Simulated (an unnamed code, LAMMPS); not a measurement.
## Hybrid functionals on amorphous Ge (61 atoms)

Aim: see how levels and forces of amorphous Ge (61 atoms) change from semilocal to hybrid functionals, and at what cost.

Main program and level: unnamed code; Kohn-Sham DFT, PBE, PAW (set soft_2), plane waves.

Report form: the programs' logs are mostly left out.

In doubt: the hybrid run may have settled on a false gap or state (step 4), so the values of those runs are not to be relied on; a hybrid run on one k-point (step 4), which bears on gaps, levels and energies.

### Step 1. Set-up

The cell holds 61 atoms: 61 Ge. Its edges and angles: a = 10.897 Å, b = 10.897 Å, c = 10.897 Å, α = 90.0°, β = 90.0°, γ = 90.0°. 61 atoms (61 Ge) placed at random at 5.68 g/cm³, melted at 3500 K for 10 ps at fixed volume with the Tersoff potential (Tersoff, Phys. Rev. B 39, 5566 (1989)). Quenched from 3500 K to 100 K at 5 K/ps and fixed volume, held 5 ps, then minimised at fixed cell.

Limits known from the start: The quench rate of 5 K/ps is orders of magnitude faster than experiment, which tends to freeze in extra defects. The starting topology of bonds comes from the classical model, and needn't be the one that DFT or experiment would give. Only the Γ point is sampled, in a cell whose shortest periodic width is 11 Å.

### Step 2. The classical run that made the cell

A classical potential makes the cell, at a small fraction of what the same run would cost in DFT.

This step: classical MD, Tersoff potential (Tersoff, Phys. Rev. B 39, 5566 (1989)) (LAMMPS 22 Jul 2025 - Update 4).

The input, in.lmp:

```
# melt-quench of Ge61
units metal
atom_style atomic
boundary p p p
region box block 0 10.8974 0 10.8974 0 10.8974
create_box 1 box
mass 1 72.6300   # Ge
create_atoms 1 random 61 281316 NULL overlap 1.99 maxtry 2000
pair_style tersoff
pair_coeff * * SiCGe.tersoff Ge
neigh_modify delay 0 every 1 check yes
thermo_style custom step time temp pe press density
thermo_modify norm yes
timestep 0.001
thermo 100
min_style cg
minimize 1e-4 1e-4 200 2000
reset_timestep 0
velocity all create 3500 281317 mom yes dist gaussian
fix lim all nve/limit 0.05
fix lan all langevin 3500 3500 0.1 281318 zero yes
thermo 500
run 1000 post no
unfix lim
unfix lan
thermo 1666
fix md all nvt temp 3500 3500 0.1
run 10000 post no
unfix md
thermo 68000
fix md all nvt temp 3500 100 0.1
run 680000 post no
unfix md
thermo 2500
fix md all nvt temp 100 100 0.1
run 5000 post no
unfix md
thermo 100
min_style cg
minimize 0 1e-3 2000 20000
write_dump all custom glass.dump id type xs ys zs modify sort id
```

The run is started by

```sh
> lmp -in in.lmp -log none -nocite
```

### Step 3. Plane-wave single point

This run is the reference for what follows, at a cutoff of 420 eV.

The input, input.yaml:

```yaml
crystal:
  lattice:
    - [10.8974, 0.0, 0.0]
    - [0.0, 10.8974, 0.0]
    - [0.0, 0.0, 10.8974]
  atoms:
    - { symbol: Ge, position: [0.47201, 0.23269, 0.12765] }
    - { symbol: Ge, position: [0.61779, 0.69871, 0.83892] }
    - { symbol: Ge, position: [0.37493, 0.96518, 0.35572] }
    - { symbol: Ge, position: [0.9814, 0.20673, 0.85353] }
    - { symbol: Ge, position: [0.68478, 0.25374, 0.18943] }
    - { symbol: Ge, position: [0.93797, 0.6081, 0.72333] }
    - { symbol: Ge, position: [0.51158, 0.59883, 0.12463] }
    - { symbol: Ge, position: [0.30127, 0.61946, 0.254] }
[... 49 atom lines left out ...]
    - { symbol: Ge, position: [0.16212, 0.24513, 0.17566] }
    - { symbol: Ge, position: [0.15858, 0.78298, 0.9424] }
    - { symbol: Ge, position: [0.92121, 0.98601, 0.84771] }
    - { symbol: Ge, position: [0.96486, 0.26076, 0.63594] }
kpoints:
  mp_grid: { grid: [1, 1, 1] }
hamiltonian:
  xc: pbe
scf:
  occupations: { method: fermi_dirac, width: 0.025 }
output:
  forces: true
  stress: true
  populations: true
  dos:
    method: { smearing: { sigma: 0.08 } }
    de: 0.1
    projected: { site_lists: { Ge: [Ge] } }
  eigenvalues: true
  write_density: true
  write_potential: true
  volumetric_format: npy
```

The run is started by

```sh
> dft run input.yaml --threads 4 --pin off --max-ram 15872MiB --backend cpu --events-out ev --progress --plain --runs-dir out
```

The job ended after 30 s (4 threads of Arm Neoverse V2, shared host; peak memory 1.9 GiB; 1.9 min of CPU time).

Read from the output:

```
free energy                             : -261973.3434 eV
free energy per atom                    : -4294.6450 eV/atom
SCF cycles                              : 11
pressure                                : 6.963 GPa
r.m.s. force component                  : 0.257 eV/Å
longest force                           : 0.809 eV/Å
Fermi energy                            : 9.287 eV
levels partly filled by over 2 per cent : 4
spilling of the projection              : 0.00178
```

The r.m.s. force component of 0.26 eV/Å and the pressure of 7.0 GPa set the scale for the differences below.

### Step 4. Functional HSE06

HSE06 mixes in a quarter of exact exchange at short range, which counters self-interaction, at a higher cost.

This step: Kohn-Sham DFT, HSE06, PAW (set soft_2), plane waves (unnamed code).

input.yaml: that of step 3 with these lines changed.

```diff
@@ -10,3 +10,3 @@
 hamiltonian:
-  xc: pbe
+  xc: hse06
 scf:
@@ -22,4 +22 @@
   eigenvalues: true
-  write_density: true
-  write_potential: true
-  volumetric_format: npy
```

The job ended after 34 min (4 threads; peak memory 5.2 GiB; 2.2 h of CPU time).

The program notes that the gap may close elsewhere in the zone, the gap was narrow in the semilocal warm-up, the stability of the SCF solution was not settled, the exchange threshold is loose for the stress and the SCF threshold is loose for the stress. Further notices: frontier gap under zero transfer term shift.

Forces differ from the reference by 116 meV/Å r.m.s., 45 % of their size; the pressure by -2.5 GPa. It took 34 min and 67 cycles; the reference's time can't be set against it, since the two runs asked for unlike analyses.

Read from the output:

* free energy: -262023.2633 eV
* free energy per atom: -4295.4633 eV/atom
* SCF cycles: 67
* pressure: 4.485 GPa
* r.m.s. force component: 0.2872 eV/Å
* longest force: 0.9757 eV/Å
* Fermi energy: 9.248 eV
* spacing of highest filled and lowest empty level: 0.1611 eV
* levels partly filled by over 2 per cent: 2
* spilling of the projection: 0.001866

Length of the force by element and coordination:

```
element  coordination  atoms  mean length of the force (eV/Å)  spread   least   most
     Ge           all     61                            0.453   0.205  0.0656  0.976
     Ge             4     35                            0.432   0.204   0.135  0.954
     Ge             5     26                            0.482   0.201  0.0656  0.976
```

The mean of these charges, 0.026 e, is only the charge that the projection spills.

Löwdin charges by element and coordination (they lack the spilled electrons, 0.026 e an atom on average):

```
element  coordination  atoms  mean charge (e)  spread    least   most
     Ge           all     61           0.0261  0.0354  -0.0497  0.123
     Ge             4     35           0.0372  0.0323  -0.0312  0.123
     Ge             5     26           0.0113   0.034  -0.0497  0.082
```

Density of states as counts of states in windows of 1 eV (from the Fermi level), total and the larger projections:

```
from (eV)  to (eV)  total  Ge p  Ge s
      -18      -15    0.0   0.0   0.0
      -15      -14    2.0   0.0   2.0
      -14      -13   12.0   3.5   8.5
      -13      -12   16.8   5.6  11.1
      -12      -11   13.9   4.5   9.3
      -11      -10   10.1   3.6   6.5
      -10       -9   16.1   5.6  10.4
       -9       -8   17.2   6.8  10.3
       -8       -7   15.8   7.6   8.2
       -7       -6    8.3   4.7   3.6
       -6       -5   16.6  13.1   3.4
       -5       -4   23.3  21.4   1.7
       -4       -3   18.1  16.2   1.8
       -3       -2   32.5  29.2   3.1
       -2       -1   24.8  22.4   2.2
       -1        0   16.8  13.4   3.1
        0        1   15.6  11.7   3.3
        1        2   26.0  18.1   6.3
        2        3   25.5  17.6   5.3
        3        4   29.8  21.3   4.2
        4        5   33.2  23.6   3.9
```

The curve was stored every 0.100 eV, coarse against its broadening of 0.08 eV, so these counts are rough.

The stored curve holds about 245 of the 854 electrons; the rest, give or take the few that broadening carries across the Fermi level, lie in deeper levels below its range.

The levels nearest the highest filled one (over half full), pooled over k-points and spins:

```
level less the highest filled one (eV)  occupation
                                -0.502           2
                                -0.479           2
                                -0.373           2
                                -0.177           2
                                -0.131           2
                                     0        1.92
                                 0.161       0.072
                                 0.213       0.009
                                 0.417           0
                                 0.577           0
                                 0.686           0
                                 0.823           0
```

### Step 5. Functional r2SCAN (500 eV)

The meta-GGA r2SCAN uses the kinetic energy density as well as the density and its gradient. Besides, the cutoff goes from 420 to 500 eV.

This step: Kohn-Sham DFT, r2SCAN, PAW (set soft_2), plane waves (unnamed code).

input.yaml: that of step 4 with these lines changed.

```diff
@@ -10,3 +10,3 @@
 hamiltonian:
-  xc: hse06
+  xc: r2scan
 scf:
```

Elapsed: 55 s, on 4 threads; peak memory 3.7 GiB.

Forces differ from the reference by 98 meV/Å r.m.s., 38 % of their size; the pressure by -2.6 GPa. It took 55 s and 11 cycles; the reference's time can't be set against it, since the two runs asked for unlike analyses.

### Step 6. Functional LDA

LDA has no gradient correction and tends to overbind.

This step: Kohn-Sham DFT, LDA, PAW (set soft_2), plane waves (unnamed code).

input.yaml: that of step 5 with these lines changed.

```diff
@@ -10,3 +10,3 @@
 hamiltonian:
-  xc: r2scan
+  xc: lda
 scf:
```

The job ended after 28 s (4 threads; peak memory 1.8 GiB).

Forces differ from the reference by 51 meV/Å r.m.s., 20 % of their size; the pressure by -5.2 GPa.

### Step 7. Functional HSE06, support functions

HSE06 mixes in a quarter of exact exchange at short range, which counters self-interaction, at a higher cost. Besides, the basis becomes support functions.

This step: Kohn-Sham DFT, HSE06, PAW (set soft_2), localised support functions (medium) (unnamed code).

input.yaml, the sections that differ from step 6:

```yaml
hamiltonian:
  xc: hse06
scf:
  occupations: { method: fermi_dirac, width: 0.025 }
  eigensolver: { kind: { support_functions: { accuracy: medium } } }
  max_iter: 150
output:
  forces: true
  stress: true
  populations: true
  dos:
    method: { smearing: { sigma: 0.08 } }
    de: 0.1
    projected: { site_lists: { Ge: [Ge] } }
# crystal, kpoints: as in step 6
```

Elapsed: 6.9 min, on 4 threads; peak memory 8.5 GiB.

The program notes that the band table was not solved further than the SCF left it and it switched symmetry off. Further notices: coarse exchange grid error; other scf solution possible.

Keys that differ from the reference: hamiltonian.xc = "hse06", support_functions.accuracy = "medium" and scf.max_iter = 150.

Forces differ from the reference by 116 meV/Å r.m.s., 45 % of their size; the pressure by -2.5 GPa. It took 6.9 min and 12 cycles; the reference's time can't be set against it, since the two runs asked for unlike analyses. The two runs also began from different starting densities, which bears on cycles and time. Against plane waves with the same functional the forces differ by 0.80 meV/Å r.m.s.

### Step 8. Functional PBEsol

PBEsol restores the gradient expansion of exchange for slowly varying densities and usually gives shorter bonds in solids than PBE.

This step: Kohn-Sham DFT, PBEsol, PAW (set soft_2), plane waves (unnamed code).

input.yaml, the sections that differ from step 7:

```yaml
hamiltonian:
  xc: pbesol
scf:
  occupations: { method: fermi_dirac, width: 0.025 }
output:
  forces: true
  stress: true
  populations: true
  dos:
    method: { smearing: { sigma: 0.08 } }
    de: 0.1
    projected: { site_lists: { Ge: [Ge] } }
  eigenvalues: true
# crystal, kpoints: as in step 7
```

The job ended after 29 s (4 threads; peak memory 1.9 GiB).

Forces differ from the reference by 23 meV/Å r.m.s., 9.0 % of their size; the pressure by -3.3 GPa.

### Step 9. What each setting buys

Differences are against the plane-wave reference (Kohn-Sham DFT, PBE, PAW (set soft_2), plane waves), whose r.m.s. force component is 0.257 eV/Å. Times are for 4 threads of Arm Neoverse V2, shared host. The reference's time includes grids, which some other runs skip.

```
                                run  Δ force, r.m.s. (meV/Å)  share of r.m.s. force (%)  Δ pressure (GPa)  cycles     time  host memory (GiB)
                          reference                        -                          -                 -      11     30 s                1.9
                   functional HSE06                      116                       45.0             -2.48      67   34 min                5.2
         functional r2SCAN (500 eV)                     98.0                       38.1             -2.62      11     55 s                3.7
                     functional LDA                     51.3                       20.0             -5.19      12     28 s                1.8
functional HSE06, support functions                      116                       45.0             -2.47      12  6.9 min                8.5
                  functional PBEsol                     23.1                       9.00             -3.27      12     29 s                1.9
```

(Part 1 of 2 ends here.)

[Logs are printed without paths, hosts, clocks, repeated set-up lines and the standing remarks that a program may print on its own settings, such as how far it seeks lower states.]

[Hosts, paths, dates, database ids (printed as entryN), source tags and the programs' standing remarks are cut or masked in the printed files.]
